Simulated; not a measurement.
## Os (P6_3/mmc, 2 atoms in the cell): optical mode 2 B1g against strain, fitted and tested on a withheld row

System: Os (P6_3/mmc, 2 atoms in the cell), 2 Os in the cell. From the study “Os (P6_3/mmc, 2 atoms in the cell) under biaxial strain in the (0001) plane, that of a and b”.

Method: DFT LDA, scalar-relativistic, plane waves, PAW; PAW set soft_1. Settings shared by all rows: cutoff 420 eV. These are harmonic frequencies at zero temperature: anharmonic shifts, linewidths and thermal expansion are left out. Spin-orbit coupling is left out, which can matter for the heavy elements here. The PAW files were made for PBE; the program adapts parts of them to the functional of the run, but their partial waves stay those of PBE, an approximation that was not tested in this session. Only the zone centre was solved, so an instability at another wavevector cannot show here.

Optical modes are counted from below at rest and tracked from member to member by their patterns, and modes that stay within 0.3 cm⁻¹ of each other stand once; labels, where given, are those at rest; the edges not held and the atoms are relaxed in each cell; all runs use 18×18×12 k points and Methfessel-Paxton smearing of 0.2 eV.

The table, with one value held back:

| strain (%) | optical mode 2 B1g (cm⁻¹) |
| --- | --- |
| -4 | 216.87 |
| -3 | 220.56 |
| -2 | 223.70 |
| -1 | 226.44 |
| 0 | 228.83 |
| 1 | 230.67 |
| 2 | 231.85 |
| 3 | ? |
| 4 | 232.59 |

**Question.** Choose a law, fit it, and give the withheld optical mode 2 B1g (strain = 3 %).

**Law.** A mode that keeps its pattern shifts smoothly with strain, linearly at first; a cubic holds the slope and its change. In symbols, ω = c0 + c1 x + c2 x² + c3 x³, x in %, with optical mode 2 B1g in cm⁻¹.

**Fit.** Least squares on 8 rows gives c0 = 228.815, c1 = 2.0676, c2 = -0.25458 and c3 = -0.0066108.

| strain (%) | computed | fit | computed − fit |
| --- | --- | --- | --- |
| -4 | 216.87 | 216.894 | -0.024 |
| -3 | 220.56 | 220.499 | 0.061 |
| -2 | 223.70 | 223.714 | -0.014 |
| -1 | 226.44 | 226.499 | -0.059 |
| 0 | 228.83 | 228.815 | 0.015 |
| 1 | 230.67 | 230.621 | 0.049 |
| 2 | 231.85 | 231.879 | -0.029 |
| 4 | 232.59 | 232.589 | 0.001 |

At zero strain the mode shifts by 2.07 cm⁻¹, or 0.904 %, for each percent of strain.

**Prediction.** At strain = 3 % the law predicts 232.548 cm⁻¹. The computed value is 232.36 cm⁻¹, 0.188 below the prediction (0.1 % of it). The row lies between fitted rows, so this is an interpolation. The miss is 5 times the rms residual of the fit, 0.038.

Wall times in the study that this comes from, which may hold more runs than are used here (LDA, Os, 2 atoms, cutoff 420 eV), all on 4 threads of Arm Neoverse V1, shared host:

| run | k-mesh | runs | wall time |
| --- | --- | --- | --- |
| cell relaxation | 9×9×6 | 1 | 2.2 s |
| cell relaxation | 18×18×10 | 1 | 6.3 s |
| cell relaxation | 18×18×12 | 9 | 7.1 to 10 s each |
| DFPT phonons | 18×18×12 | 9 | 22 to 26 s each |

[Hosts, paths, dates, database ids (printed as entryN), source tags and the programs' standing remarks are cut or masked in the printed files.]
